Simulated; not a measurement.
# AlN (F-43m): Ti_Al, q = 0, part 2 of 2

Aim: the structure, spin and electronic states of Ti_Al in AlN (F-43m) with charge 0. The model is a cell of 54 host atoms with 1 Al taken out and 1 Ti put in.

Plane-wave PAW DFT, r2SCAN; relaxation and single points of a defect supercell.

So far: The starting structure; Relaxation, r2SCAN.

## 3. Levels and charges at this geometry

Level of this step: plane-wave PAW DFT, r2SCAN; single point of a neutral defect supercell on the structure relaxed with r2SCAN; PAW set soft_1.

Defect states can disperse in a cell of this size, so the energy is taken again at a 2×2×2 shifted mesh, on the relaxed structure. This run also reports how far each state near the gap is spread, and the spin density at the nuclei.

The sampling is now a 2×2×2 shifted mesh.

The input, q0_M1.point/input.yaml:

```yaml
crystal:
  checkpoint: "../q0_M1.relax.run"
  host: checkpoint
basis:
  ecutwfc: 500
  xc_grid: 2
hamiltonian:
  xc: r2scan
  pseudopotentials: { kind: paw, paw: { folder: soft_1 } }
kpoints:
  mp_grid: { grid: [2, 2, 2], shift: [0.5, 0.5, 0.5] }
magnetization:
  spin_polarized: true
  initial_magnetization: 1
  spin_locking: { lock_magnetization: hard }
scf:
  occupations: { method: fermi_dirac, width: 0.01 }
  max_iter: 60
output:
  forces: true
  eigenvalues: true
  charged_corrections:
    epsilon: 4.64
    static_epsilon: 8.51
    defect_position: [0.333333, 0.666667, 0.666667]
  eigenstates: { localisation: true }
  populations: true
  efg: {}
checkpoint:
  read: "../q0_M1.relax.run"
  write: "../q0_M1.point.run"
  compress: false
  write_wavefunctions: false
  write_every: 100000
```

Started as:

```sh
> dft run input.yaml --threads 4 --pin off --max-ram 7536MiB --backend cpu --events-out ev --progress --plain --runs-dir out
```

Numbers of over 12 decimals in the logs are rounded to 6 here.

Output:

```text
[...]
crystal.checkpoint: the structure is that of <dir>, a `relax` run, at its step 12: its result, under r2scan at a charge of 0 e; 54 atoms read, 1 with a starting moment; crystal.structure_sha256 for this input is
[...]
Crystal: 54 atoms, lattice volume = 563.102 Å³
Basis set: ecut = 500 eV, 14331 PW (Γ), exchange–correlation on 144×144×144 points (8 copies of the dense FFT grid, shifted against one another)
Bands: 167, of which v1, the nominal top of the filled ones, is band 113 counted from 1 (112 counted from 0)
Symmetry: 1 space group operations
[...]
k-points: 4 of 8 (time reversal used)
[...]
Stability of the state it starts from, as read at its close in the collinear treatment: not read, because the mixer in use, unlike msr1, does not test its closes by its own steps (another_mixer); its run was given moments
Starting moments: Σ|m| = 1 μB on 1 of 54 sites; this step starts from the density that it was given
[...]
SCF iter  12: F=-27030.063757 eV  HF=-27030.063757 eV  |F-HF|=2.83e-8  |Δ(HF+E_count)|=   6.89e-8  Δρ=2.23e-6 (↑2.23e-6 ↓1.58e-6)  dr2=2.69e-8  dr2_τ=3.78e-10  dr2_m=8.93e-10  M=1.000 μB ∫|m|=1.120 μB  ethr=3.46e-11  ⟨swp⟩=3.0  Hψ=3160  notcnv=0
SCF 1 converged in 12 iterations: F = -27030.063757 eV  dr2 = 2.69e-8
[...]
this state was not tested for a lower state beside it, because the mixer in use, unlike msr1, does not test its closes by its own steps (another_mixer; see scf.mixing.algorithm and scf.lower_state_search)
SCF converged after 12 iterations
Magnetization: 1.0000 μB (113.0000 up, 112.0000 down)
Absolute magnetization: 1.1127 μB (∫|ρ↑−ρ↓|, with the PAW one-centre terms)
[...]
Per-site moments (μB) at R_I (Å): [(0.000155306, 0.779912), (-9.980637558397489e-5, 0.779697), (0.000169075, 0.780176), [... 51 left out ...]
Free energy (F): -27030.063757 eV
[...]
Internal energy: -27030.063749 eV  (E = F + TS)
E sigma→0 (E₀):  -27030.063753 eV
Entropy (-TS):   -0.000008 eV (-0.000 meV/atom)
Fermi energy:    10.866939 (↑ 10.866941, ↓ 8.918158) eV
[...]
--- Forces (eV/Å), atoms counted from 1 ---
  atom   1  Al     0.03987511     0.05089512     0.05683802
  atom   2  N     -0.04529713    -0.02916981    -0.03799181
  [... 2 atoms left out ...]
  atom   5  Al     0.04063550     0.03708544     0.04714861
  [... 12 atoms left out ...]
  atom  18  N     -0.01764098     0.00026167    -0.08721205
  [... 2 atoms left out ...]
  atom  21  Al     0.02830759     0.02144565     0.07336124
  [... 8 atoms left out ...]
  atom  30  N     -0.02175793    -0.02128894    -0.09875527
  [... 2 atoms left out ...]
  atom  33  Al     0.06147640     0.05494231    -0.00577839
  atom  34  N     -0.02891583    -0.01528760    -0.11830865
  atom  35  Ti     0.01210705    -0.02284039     0.18846620
  atom  36  N     -0.03259917    -0.03620692    -0.07459252
  [... 10 atoms left out ...]
  atom  47  Al     0.04664830     0.04459441     0.03841524
  [... 3 atoms left out ...]
  atom  51  Al     0.02398463     0.02582971     0.07885198
  [... 3 atoms left out ...]
  max |Σ_I F_I| component: 7.89e-3 eV/Å
--- PAW observables at the nuclei: V_zz in 10²¹ V/m², potentials from the cell's mean, atoms counted from 1 ---
  [... 8 lines on atoms farther from the defect left out ...]
  atom   5  Al V_zz =    -0.417220   η = 0.1803   by run symmetry: allowed
            electrostatic potential = -1231.040208 V   contact ρ = 10108.171518 e/Å³   contact ρ_s (e/Å³): all electrons -0.002741, valence -0.002231
  [... 24 lines on atoms farther from the defect left out ...]
  atom  18  N  V_zz =    -1.480714   η = 0.4417   by run symmetry: allowed
[...]
atom  21  Al V_zz =    -0.393999   η = 0.6791   by run symmetry: allowed
[...]
atom  30  N  V_zz =    -1.440083   η = 0.4871   by run symmetry: allowed
[...]
atom  33  Al V_zz =    -0.444033   η = 0.4902   by run symmetry: allowed
[...]
atom  34  N  V_zz =    -1.422762   η = 0.5044   by run symmetry: allowed
[...]
atom  35  Ti V_zz =    +6.861285   η = 0.1028   by run symmetry: allowed
[...]
atom  36  N  V_zz =    -1.375608   η = 0.5374   by run symmetry: allowed
[...]
atom  47  Al V_zz =    -0.399782   η = 0.2365   by run symmetry: allowed
[...]
atom  51  Al V_zz =    -0.395708   η = 0.6514   by run symmetry: allowed
[...]
--- Band table (eV; the first three rows and the last of 8) ---
[...]
[... further k-points left out ...]
--- Löwdin populations: 54 sites ---
  site symbol       q [e]    m [muB]
     0     Al      1.8904     0.0015
     1      N      6.0458    -0.0001
  [... 2 atoms left out ...]
     4     Al      1.9039     0.0041
  [... 12 atoms left out ...]
    17      N      5.9997    -0.0081
  [... 2 atoms left out ...]
    20     Al      1.9069     0.0058
  [... 8 atoms left out ...]
    29      N      6.0000    -0.0068
  [... 2 atoms left out ...]
    32     Al      1.9037     0.0049
    33      N      6.0004    -0.0089
    34     Ti     10.8266     0.9096
    35      N      6.0016    -0.0085
  [... 10 atoms left out ...]
    46     Al      1.9039     0.0044
  [... 3 atoms left out ...]
    50     Al      1.9065     0.0056
  [... 3 atoms left out ...]
  spilling = 0.007690 (of n_electrons = 225.000000)
```

Elapsed: 2.3 min, on 4 threads of Arm Neoverse V1, shared host; peak memory 3 GiB.

Under r2SCAN at a 2×2×2 shifted mesh the largest force component on this structure is 0.19 eV/Å, so it isn't at rest in these settings.

From eigenstates.tsv, first k-point; energies on the run's zero. The participation number counts the atoms that a state is spread over, of 54; bands count from 0.

```csv
spin,band,energy (eV),occupation,participation,largest share on,share
down,106,6.505,1.00,26.1,N50,0.09
down,107,6.510,1.00,25.6,N12,0.09
down,108,6.607,1.00,30.7,N34,0.07
down,109,6.611,1.00,31.1,N30,0.06
down,110,6.790,1.00,31.1,N40,0.05
down,111,6.792,1.00,30.9,N2,0.05
down,112,11.634,0.00,7.0,Ti35,0.36
down,113,11.690,0.00,13.6,Ti35,0.24
down,114,11.751,0.00,15.8,Ti35,0.22
down,115,12.002,0.00,3.5,Ti35,0.52
down,116,12.226,0.00,53.2,N38,0.02
up,107,6.509,1.00,26.5,N12,0.09
up,108,6.594,1.00,33.1,N54,0.06
up,109,6.603,1.00,31.4,N34,0.06
up,110,6.787,1.00,30.4,N44,0.05
up,111,6.788,1.00,31.0,N40,0.05
up,112,10.667,1.00,1.9,Ti35,0.71
up,113,11.263,0.00,2.5,Ti35,0.62
up,114,11.519,0.00,7.4,Ti35,0.35
up,115,11.620,0.00,7.3,Ti35,0.35
up,116,11.791,0.00,8.8,Ti35,0.32
up,117,12.211,0.00,53.1,N38,0.03
```

Under r2SCAN at the first k-point of a 2×2×2 shifted mesh, the highest filled state is spin up, spread over 2 of 54 atoms, and the lowest empty one, 0.60 eV above it, is spin up, spread over 3 of 54 atoms.

Valence electrons by atom (Löwdin), nearest atoms first, with the excess over far atoms of the same element, which can also hold differences between inequivalent host sites (the log counts sites from 0):

| atom | distance from the centre (Å) | electrons | excess |
| --- | --- | --- | --- |
| Ti35 | 0.02 | 10.827 | - |
| N34 | 1.98 | 6.000 | -0.049 |
| N36 | 1.99 | 6.002 | -0.048 |
| N30 | 1.99 | 6.000 | -0.050 |
| N18 | 1.99 | 6.000 | -0.050 |
| Al33 | 3.10 | 1.904 | 0.014 |
| Al51 | 3.10 | 1.906 | 0.017 |
| Al21 | 3.10 | 1.907 | 0.018 |

The largest moments in the atoms' spheres: Ti35 0.61, N34 0.00, N36 0.00, N18 0.00, N30 0.00, Al29 0.00 μB.

Contact couplings A = (2/3) μ0 ge μB gN μN ρs / (2S h), for each element's most abundant magnetic isotope:

```csv
atom,isotope,distance from the centre (Å),contact spin density (e/Å³),A (MHz)
Al29,27Al,3.12,0.103,17.8
Al17,27Al,3.12,0.102,17.5
Ti35,47Ti,0.02,-0.452,16.9
Al25,27Al,3.12,0.0960,16.6
Al53,27Al,3.11,0.0952,16.4
Al23,27Al,3.11,0.0952,16.4
Al21,27Al,3.10,0.0942,16.3
Al51,27Al,3.10,0.0923,16.0
Al13,27Al,3.12,0.0914,15.8
N36,14N,1.99,-0.0491,-2.4
```

From the caveats of place-levels on the r2SCAN run of this state at a 2×2×2 shifted mesh, each cut to its opening words:

- charge 0 (1 μB): its alignment with the host at atomic sites is doubtful: the mean over the far sites moves by +0.0626 eV from their farther parts to their nearer, more than [...]
- charge 0 (1 μB): flagged: stability check not made

## 4. Results

* charge: 0
* total moment: 1.00 μB, locked in the input
* energy gained in the first finished relaxation of this state as set up: 1.82 eV, from the randomly displaced start
* largest displacement from the ideal sites: 0.10 Å
* neighbours of Ti35: N 1.98, N 1.98, N 1.99, N 1.99, Al 3.10, Al 3.10, Al 3.10, Al 3.11, Al 3.11, Al 3.11, Al 3.11, Al 3.11, Al 3.12, Al 3.12 Å
* move of Ti35 off its site: 0.01 Å
* highest filled state at the first k-point: spin up, spread over 2 of 54 atoms
* lowest empty state at the first k-point: 0.60 eV above it, spin up, spread over 3 of 54 atoms
* largest moment in an atom's sphere: 0.61 μB on Ti35

At charge 0 the cell relaxes by 1.82 eV from its start (a figure that depends in part on that start) in its first finished relaxation; after the last one (r2SCAN) atoms stand up to 0.10 Å from the ideal sites; at the first k-point the highest filled state is spread over 2 of 54 atoms and the lowest empty one lies 0.60 eV above it. place-levels (r2SCAN) holds charge 0 at 1 μB, and puts (+1/0) at 3.52 eV and (0/−1) at 4.13 eV (with band filling) above the valence top, with a gap of 3.92 eV. The energy fell by 1.825 eV from the randomly displaced start; against the sites as typed, N18 ends farthest off, by 0.10 Å, once the mean shift is taken out. What this leaves open: r2SCAN makes the gap too small and tends to spread out bound carriers; force components of up to 0.19 eV/Å remain in a run at the final settings.

[Logs are printed without paths, hosts, clocks, repeated set-up lines and the standing remarks that a program may print on its own settings, such as how far it seeks lower states.]

[Hosts, paths, dates, database ids (printed as entryN), source tags and the programs' standing remarks are cut or masked in the printed files.]

[A defect's name tells the site on which it was built; relaxed atoms can leave that site.]

[For some hosts the program warned that the k-mesh of the response run may be too coarse for force constants and the static dielectric constant; such warnings are not shown here.]
